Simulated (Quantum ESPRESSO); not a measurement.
**S K ELNES/XANES of Cu2S (Fm-3m) from DFT**

What does one-electron theory with a core hole give for the S K edge of Cu2S (Fm-3m)?

Method: X-ray absorption near-edge structure, plane-wave PAW LDA, one-electron final states by a Lanczos continued fraction, in Quantum ESPRESSO 7.5.

### 1. Set-up

Symmetry: Fm-3m, No. 225, cubic system. The conventional cell has a = 5.553 Å, b = 5.553 Å, c = 5.553 Å, α = 90.00°, β = 90.00°, γ = 90.00°. Nearest to Cu lie 4 S at 2.40 Å. Nearest to S lie 8 Cu at 2.40 Å. Farther neighbours and most contacts between anions are not listed.

### 2. Ground state of the crystal

A plain self-consistent run shows whether there is a gap, which decides the set-up of the core-hole run.

The PAW data sets are made with ld1.x, with reconstruction data.

Input file scf.in:

```
&control
   calculation='scf', prefix='x', pseudo_dir='../pp', outdir='tmp', tprnfor=.true.
/
&system
   ibrav=0, nat=3, ntyp=2, nbnd=18
   ecutwfc=46, ecutrho=260
   occupations='smearing', smearing='mv', degauss=0.015
/
&electrons
   conv_thr=3.0e-08, electron_maxstep=120
   mixing_beta=0.5
/
ATOMIC_SPECIES
Cu 1.0 Cu.lda-dn-kjpaw.UPF
S3 1.0 S.lda-nl-kjpaw.UPF
CELL_PARAMETERS angstrom
  0.00000000 2.77647800 2.77647800
  2.77647800 0.00000000 2.77647800
  2.77647800 2.77647800 0.00000000
ATOMIC_POSITIONS crystal
Cu   0.25000000 0.25000000 0.25000000
Cu   0.75000000 0.75000000 0.75000000
S3   0.00000000 0.00000000 0.00000000
K_POINTS automatic
8 8 8 0 0 0
```

On the command line:

```bash
$ OMP_NUM_THREADS=1 mpirun --oversubscribe --bind-to none -np 4 pw.x -nk 4 -in scf.in > scf.out
```

The program printed:

```text
     [... banner and references ...]
using ibrav=0 with symmetry is DISCOURAGED, use correct ibrav instead

     G-vector sticks info
     --------------------

     Using Slab Decomposition

     bravais-lattice index     =            0
     lattice parameter (alat)  =       7.4201  a.u.
     unit-cell volume          =     288.8746 (a.u.)^3
     number of atoms/cell      =            3
     number of atomic types    =            2
     number of electrons       =        28.00
     number of Kohn-Sham states=           18
     kinetic-energy cutoff     =      46.0000  Ry
     charge density cutoff     =     260.0000  Ry
     scf convergence threshold =      3.0E-08
     mixing beta               =       0.5000
     number of iterations used =            8  plain     mixing
     Exchange-correlation= SLA  PZ   NOGX NOGC
                           (   1   1   0   0   0   0   0)

     celldm(1)=   7.420072  celldm(2)=   0.000000  celldm(3)=   0.000000
     celldm(4)=   0.000000  celldm(5)=   0.000000  celldm(6)=   0.000000

     crystal axes: (cart. coord. in units of alat)
               a(1) = (   0.000000   0.707107   0.707107 )
               a(2) = (   0.707107   0.000000   0.707107 )
               a(3) = (   0.707107   0.707107   0.000000 )

     reciprocal axes: (cart. coord. in units 2 pi/alat)
               b(1) = ( -0.707107  0.707107  0.707107 )
               b(2) = (  0.707107 -0.707107  0.707107 )
               b(3) = (  0.707107  0.707107 -0.707107 )

     PseudoPot. #1 for Cu:     Pseudo is Projector augmented-wave + core cor, Zval = 11.0

     ../pp/S.lda-nl-kjpaw.UPF
     Pseudo is Projector augmented-wave + core cor, Zval =  6.0
     Shape of augmentation charge: PSQ
     Using radial grid of 1151 points,  4 beta functions with:
                l(1) =   0
                l(2) =   0
                l(3) =   1
                l(4) =   1
     Q(r) pseudized with 0 coefficients

     atomic species   valence    mass     pseudopotential
     Cu               11.00     1.00000     Cu( 1.00)
     S3                6.00     1.00000     S ( 1.00)

     48 Sym. Ops., with inversion, found

   Cartesian axes

     site n.     atom                  positions (alat units)
         1        Cu     tau(   1) = (   0.3535534   0.3535534   0.3535534  )
         2        Cu     tau(   2) = (   1.0606602   1.0606602   1.0606602  )
         3        S3     tau(   3) = (   0.0000000   0.0000000   0.0000000  )

     number of k points=    29  Marzari-Vanderbilt smearing, width (Ry)=  0.0150
                       cart. coord. in units 2pi/alat
        k(    1) = (   0.0000000   0.0000000   0.0000000), wk =   0.0039062
        k(    2) = (   0.0883883   0.0883883  -0.0883883), wk =   0.0312500
        k(    3) = (   0.1767767   0.1767767  -0.1767767), wk =   0.0312500
        k(    4) = (   0.2651650   0.2651650  -0.2651650), wk =   0.0312500
        k(    5) = (  -0.3535534  -0.3535534   0.3535534), wk =   0.0156250
[...]
k(   27) = (   0.0000000  -0.3535534   0.5303301), wk =   0.0937500
        k(   28) = (  -0.7071068   0.1767767  -0.0000000), wk =   0.0468750
        k(   29) = (  -0.7071068   0.3535534   0.0000000), wk =   0.0234375

     Dense  grid:    20395 G-vectors     FFT dimensions: (  40,  40,  40)

     Smooth grid:    12051 G-vectors     FFT dimensions: (  36,  36,  36)

     Initial potential from superposition of free atoms

     starting charge      27.9996, renormalised to      28.0000
     Starting wfcs are   22 randomized atomic wfcs
     Checking if some PAW data can be deallocated...

     per-process dynamical memory:    26.2 Mb

     Self-consistent Calculation

     iteration #  1     ecut=    46.00 Ry     beta= 0.50
     Davidson diagonalization with overlap
     ethr =  1.00E-02,  avg # of iterations =  4.1

     Threshold (ethr) on eigenvalues was too large:
     Diagonalizing with lowered threshold
[...]
iteration #  7     ecut=    46.00 Ry     beta= 0.50
     Davidson diagonalization with overlap
     ethr =  4.41E-10,  avg # of iterations =  1.6

     total energy              =    -479.78790177 Ry
     estimated scf accuracy    <       0.00000005 Ry

     iteration #  8     ecut=    46.00 Ry     beta= 0.50
     Davidson diagonalization with overlap
     ethr =  1.81E-10,  avg # of iterations =  2.0

     End of self-consistent calculation

          k = 0.0000 0.0000 0.0000 (  1471 PWs)   bands (ev):

    -4.9603   4.6525   4.6525   4.6525   6.5594   6.5594   8.0362   8.0362
     8.0362   8.5068   8.5068   9.3991  10.4222  10.4222  10.4222  13.6601
    13.6601  13.6601

          k = 0.0884 0.0884-0.0884 (  1501 PWs)   bands (ev):

    -4.8469   4.3407   4.6852   4.6852   6.6134   6.6134   7.9472   7.9811
     7.9811   8.3937   8.3937   9.2118  10.2739  10.2739  10.5666  13.5845
    14.0512  14.0512

          k = 0.1768 0.1768-0.1768 (  1525 PWs)   bands (ev):

    -4.5501   3.6436   4.7668   4.7668   6.7753   6.7753   7.7304   7.8162
[...]
14.7163  14.7163

          k = 0.2652 0.2652-0.2652 (  1510 PWs)   bands (ev):

[...]
14.9335  15.5469

          k =-0.3536-0.3536 0.3536 (  1502 PWs)   bands (ev):

[...]
14.9105  16.3408

          k = 0.1768 0.0000 0.0000 (  1503 PWs)   bands (ev):

[...]
k = 0.2652 0.0884-0.0884 (  1515 PWs)   bands (ev):

[...]
k = 0.3536 0.1768-0.1768 (  1497 PWs)   bands (ev):

[...]
k =-0.2652-0.4419 0.4419 (  1518 PWs)   bands (ev):

[...]
k =-0.1768-0.3536 0.3536 (  1517 PWs)   bands (ev):

[...]
k =-0.0884-0.2652 0.2652 (  1524 PWs)   bands (ev):

[...]
k = 0.0000-0.1768 0.1768 (  1512 PWs)   bands (ev):

[...]
k = 0.3536 0.0000 0.0000 (  1523 PWs)   bands (ev):

[...]
k = 0.4419 0.0884-0.0884 (  1519 PWs)   bands (ev):

[...]
k =-0.1768-0.5303 0.5303 (  1527 PWs)   bands (ev):

[...]
k = 0.0000-0.3536 0.3536 (  1522 PWs)   bands (ev):

[...]
k = 0.5303-0.0000 0.0000 (  1524 PWs)   bands (ev):

[...]
k = 0.0000-0.5303 0.5303 (  1528 PWs)   bands (ev):

[...]
k =-0.7071 0.0000 0.0000 (  1524 PWs)   bands (ev):

[...]
k = 0.3536 0.1768 0.0000 (  1520 PWs)   bands (ev):

[...]
k =-0.1768-0.3536 0.5303 (  1530 PWs)   bands (ev):

[...]
k =-0.1768-0.5303 0.7071 (  1527 PWs)   bands (ev):

[...]
k =-0.0884-0.4419 0.6187 (  1522 PWs)   bands (ev):

[...]
k = 0.0000-0.3536 0.5303 (  1525 PWs)   bands (ev):

[...]
14.7951  16.8547

          k =-0.7071 0.1768-0.0000 (  1532 PWs)   bands (ev):

[...]
7.6656   7.8493   7.9790   8.0572   8.6273   8.6926  12.8220  12.9929
    16.6703  17.4046

          k =-0.7071 0.3536 0.0000 (  1540 PWs)   bands (ev):

    -3.7467   3.5158   3.5158   4.8821   6.7539   6.9954   6.9954   7.5959
     7.5959   7.7739   7.8639   7.9401   8.6983   8.6983  14.4485  14.7805
    14.7805  15.1282

     the Fermi energy is    10.4068 ev

!    total energy              =    -479.78790178 Ry
     total all-electron energy =     -7405.746596 Ry
     estimated scf accuracy    <          8.1E-09 Ry
     smearing contrib. (-TS)   =       0.00030872 Ry
     internal energy E=F+TS    =    -479.78821050 Ry

     The total energy is F=E-TS. E is the sum of the following terms:
     one-electron contribution =     -82.31300629 Ry
     hartree contribution      =      76.60442787 Ry
     xc contribution           =     -92.95314966 Ry
     ewald contribution        =    -166.77058182 Ry
     one-center paw contrib.   =    -214.35590059 Ry

     convergence has been achieved in   8 iterations

     Forces acting on atoms (cartesian axes, Ry/au):

     atom    1 type  1   force =     0.00000000    0.00000000    0.00000000
     atom    2 type  1   force =    -0.00000000    0.00000000    0.00000000
     atom    3 type  2   force =    -0.00000000   -0.00000000    0.00000000

     Total force =     0.000000     Total SCF correction =     0.000000

     XML data file, charge density, pseudopotentials, collected wavefunctions

=------------------------------------------------------------------------------=
   JOB DONE.
=------------------------------------------------------------------------------=
```

Elapsed: 4.1 s, on 4 MPI ranks of Intel Xeon 6975P-C (Granite Rapids), shared host; peak memory 0.07 GiB.

Absorbing atoms carry a label of their own (element plus a letter or digit), as the spectrum program needs them as separate species.

The mesh shows no gap, so the system is treated as a metal and the core electron is put at the Fermi level (neutral cell).

### 3. Spectrum without a core hole, S atom 3

Without a hole the spectrum is the empty density of states of the right symmetry on the absorber, weighted by matrix elements. It needs only the small cell and serves as the baseline.

The absorber has 8 Cu at 2.40 Å (cubic, site symmetry m-3m).

Input file xspectra.in:

```
&input_xspectra
   calculation='xanes_dipole', edge='K'
   prefix='x', outdir='tmp', xiabs=2, xe0=10.4068
   xonly_plot=.false., x_save_file='xanes.sav'
   xniter=3000, xcheck_conv=20, xerror=0.005
   xcoordcrys=.false., xepsilon(1)=1, xepsilon(2)=0, xepsilon(3)=0
/
&plot
   xnepoint=413, xemin=-10, xemax=45, terminator=.true., cut_occ_states=.true.
   xgamma=0.4
/
&pseudos
   filecore='../S.wfc'
/
&cut_occ
   cut_desmooth=0.1, cut_stepl=0.05, cut_stepu=0.05, cut_ierror=1e-5
/
9 9 9 0 0 0
```

On the command line:

```bash
$ OMP_NUM_THREADS=1 mpirun --oversubscribe --bind-to none -np 4 xspectra.x -nk 4 -in xspectra.in > xspectra.out
```

The program printed:

```text
     [... banner and references ...]
Reading input_file

     calculation: xanes_dipole

     xepsilon  [cartesian coordinates]:   1.000000   0.000000   0.000000

     xonly_plot: FALSE
        => complete calculation: Lanczos + spectrum plot

     filecore (core-wavefunction file): ../S.wfc

     main plot parameters:
        cut_occ_states: TRUE
        gamma_mode:  constant
        -> using xgamma [eV]:  0.40
        xemin [eV]: -10.00
        xemax [eV]:  45.00
        xnepoint:  413
        xe0 [eV]:  10.406800 (energy zero read in input file)

[...]
Results of STEP 1 successfully written in x_save_file
     x_save_file name:
     ->  xanes.sav
     x_save_file version:  2

     ... End STEP 1 ...

     ... Begin STEP 2 ...

     The spectrum is calculated using the following parameters:
        xe0 [eV]:   10.4068
        the occupied states are elimintate from the spectrum
        xemin [eV]: -10.00
        xemax [eV]:  45.00
        xnepoint:  413
        constant broadening parameter [eV]:    0.400
        Core level energy [eV]:  -2472.
         (from electron binding energy of neutral atoms in X-ray data booklet)

     Cross-section successfully written in xanes.dat

     ... End STEP 2 ...

                                END JOB XSpectra
```

Run time: 23 s. Hardware: 4 MPI ranks; peak memory 0.1 GiB.

The S K spectrum, S atom 3, no core hole (energy from the energy zero of the input (xe0, at the border of filled and empty states); intensity scaled to a mean of 1 over the first 20 eV; the points at xe0, where the cut of filled states can leave a spike, are interpolated):

```tsv
E (eV)	intensity
-2.0	0.05
-1.5	0.06
-1.0	0.08
-0.5	0.11
0.0	0.20
0.5	0.32
1.0	0.52
1.5	0.61
2.0	0.76
2.5	0.76
3.0	0.76
3.5	1.26
4.0	2.07
4.5	1.80
5.0	1.98
5.5	2.03
6.0	1.78
6.5	1.32
7.0	1.47
7.5	1.27
8.0	1.30
8.5	1.11
9.0	0.92
9.5	0.80
10.0	0.66
10.5	0.63
11.0	0.64
11.5	0.86
12.0	0.94
12.5	0.98
13.0	0.94
13.5	0.94
14.0	1.06
14.5	1.31
15.0	1.27
15.5	1.05
16.0	0.82
16.5	0.87
17.0	0.75
17.5	0.72
18.0	0.62
18.5	0.61
19.0	0.49
19.5	0.60
20.0	0.69
20.5	0.57
21.0	0.69
21.5	0.67
22.0	0.56
22.5	0.51
23.0	0.50
23.5	0.51
24.0	0.61
24.5	0.91
25.0	1.03
25.5	1.09
26.0	1.17
26.5	1.21
27.0	1.13
27.5	1.08
28.0	0.92
28.5	0.78
29.0	0.74
29.5	0.57
30.0	0.51
30.5	0.71
31.0	0.75
31.5	0.85
32.0	1.03
```

Main maxima below 24 eV (height): 4.2 eV (2.08), 5.2 eV (2.09), 7.0 eV (1.48), 8.0 eV (1.31), 12.3 eV (0.99) and 14.7 eV (1.38). A K edge sees empty p states on the absorber.

### 4. Another broadening

The final state's lifetime shortens with energy, so measured features broaden above the edge; the saved Lanczos coefficients are redrawn with a width that grows.

Input file xspectra_plot.in:

```
&input_xspectra
   calculation='xanes_dipole', edge='K'
   prefix='x', outdir='tmp', xiabs=2, xe0=10.4068
   xonly_plot=.true., x_save_file='xanes.sav'
   xniter=3000, xcheck_conv=20, xerror=0.005
   xcoordcrys=.false., xepsilon(1)=1, xepsilon(2)=0, xepsilon(3)=0
/
&plot
   xnepoint=413, xemin=-10, xemax=45, terminator=.true., cut_occ_states=.true.
   gamma_mode='variable', gamma_energy(1)=4, gamma_energy(2)=25, gamma_value(1)=0.3, gamma_value(2)=2.5
/
&pseudos
   filecore='../S.wfc'
/
&cut_occ
   cut_desmooth=0.1, cut_stepl=0.05, cut_stepu=0.05, cut_ierror=1e-5
/
9 9 9 0 0 0
```

On the command line:

```bash
$ OMP_NUM_THREADS=1 xspectra.x -in xspectra_plot.in > xspectra_plot.out
```

The program printed:

```text
     [... banner and references ...]
Reading input_file
     -------------------------------------------------------------------------

     calculation: xanes_dipole

     xonly_plot: TRUE
        => only the spectrum plot

     main plot parameters:
        cut_occ_states: TRUE
        gamma_mode:  variable
        -> first, constant up to point ( 4.00, 0.30) [eV]
        -> then, linear up to point (25.00, 2.50) [eV]
        -> finally, constant up to xemax
        xemin [eV]: -10.00
        xemax [eV]:  45.00
        xnepoint:  413
[...]
xemin [eV]: -10.00
        xemax [eV]:  45.00
        xnepoint:  413
        energy-dependent broadening parameter:
         -> first, constant up to point ( 4.00, 0.30) [eV]
         -> then, linear up to point (25.00, 2.50) [eV]
         -> finally, constant up to xemax
        Core level energy [eV]:  -2472.
         (from electron binding energy of neutral atoms in X-ray data booklet)

     Cross-section successfully written in xanes.dat

     -------------------------------------------------------------------------
                                END JOB XSpectra
     -------------------------------------------------------------------------
[key lines of the parts left out:]
Fermi level [eV]:  10.5666
```

Elapsed: 5.5 s, on 1 MPI rank; peak memory 0.08 GiB.

With a Lorentzian half width 0.3 eV up to 4 eV, rising linearly to 2.5 eV at 25 eV, the maxima are 1.9 eV (0.80), 4.0 eV (2.31), 5.2 eV (2.07) and 14.4 eV (1.01).

### 5. Reference energy of the supercell

The photon energy needs a difference of total energies, so the cell and mesh of the coming hole run are first run without a hole.

Input file scf.in:

```
&control
   calculation='scf', prefix='x', pseudo_dir='../pp', outdir='tmp', tprnfor=.true.
/
&system
   ibrav=0, nat=12, ntyp=2, nbnd=69
   ecutwfc=46, ecutrho=260
   occupations='smearing', smearing='mv', degauss=0.015
/
&electrons
   conv_thr=1.2e-07, electron_maxstep=120
   mixing_beta=0.5
/
ATOMIC_SPECIES
Cu 1.0 Cu.lda-dn-kjpaw.UPF
S 1.0 S.lda-nl-kjpaw.UPF
CELL_PARAMETERS angstrom
  0.00000000 -5.55295600 0.00000000
  -5.55295600 0.00000000 0.00000000
  0.00000000 0.00000000 -5.55295600
ATOMIC_POSITIONS crystal
Cu   0.75000000 0.75000000 0.75000000
Cu   0.25000000 0.75000000 0.25000000
Cu   0.75000000 0.25000000 0.25000000
Cu   0.25000000 0.25000000 0.75000000
Cu   0.25000000 0.25000000 0.25000000
Cu   0.75000000 0.25000000 0.75000000
Cu   0.25000000 0.75000000 0.75000000
Cu   0.75000000 0.75000000 0.25000000
S    0.00000000 0.00000000 0.00000000
S    0.50000000 0.00000000 0.50000000
S    0.00000000 0.50000000 0.50000000
S    0.50000000 0.50000000 0.00000000
K_POINTS automatic
5 5 5 0 0 0
```

On the command line:

```bash
$ OMP_NUM_THREADS=1 mpirun --oversubscribe --bind-to none -np 4 pw.x -nk 4 -in scf.in > scf.out
```

The program printed:

```text
     [... banner and references ...]
[banner, memory and clock lines left out]
Found identity + (  0.5000  0.0000  0.5000) symmetry
     This is a supercell, fractional translations are disabled
     using ibrav=0 with symmetry is DISCOURAGED, use correct ibrav instead

     G-vector sticks info

     bravais-lattice index     =            0
     lattice parameter (alat)  =      10.4936  a.u.
     unit-cell volume          =    1155.4983 (a.u.)^3
[...]
atom    3 type  1   force =    -0.00000455    0.00000455   -0.00000455
[...]
atom   11 type  2   force =    -0.00000000   -0.00000000   -0.00000000
     atom   12 type  2   force =    -0.00000000   -0.00000000   -0.00000000

     Total force =     0.000022     Total SCF correction =     0.000042
     SCF correction compared to forces is large: reduce conv_thr to get better values

     XML data file, charge density, pseudopotentials, collected wavefunctions
[key lines of the parts left out:]
!    total energy              =   -1919.15263602 Ry
the Fermi energy is    10.4023 ev
convergence has been achieved in   8 iterations
```

Elapsed: 19 s, on 4 MPI ranks; peak memory 0.2 GiB.

Reference energy: -403041.276 eV with the cores included.

(Part 1 of 3 ends here.)

[Banner, clock and machine lines of the logs are left out without a mark of their own.]

[Logs are printed without paths, hosts, clocks, repeated set-up lines and the standing remarks that a program may print on its own settings, such as how far it seeks lower states.]

[Hosts, paths, dates, database ids (printed as entryN), source tags and the programs' standing remarks are cut or masked in the printed files.]

[Lists of maxima count a maximum above −3 eV only where it reaches 4 % of the highest in the window and stands out from its surroundings by 2 % of it (1.5 % where it reaches 55 %); shoulders and weaker maxima are passed over, and of the rest the first, up to two pre-edge ones and the few strongest are named.]
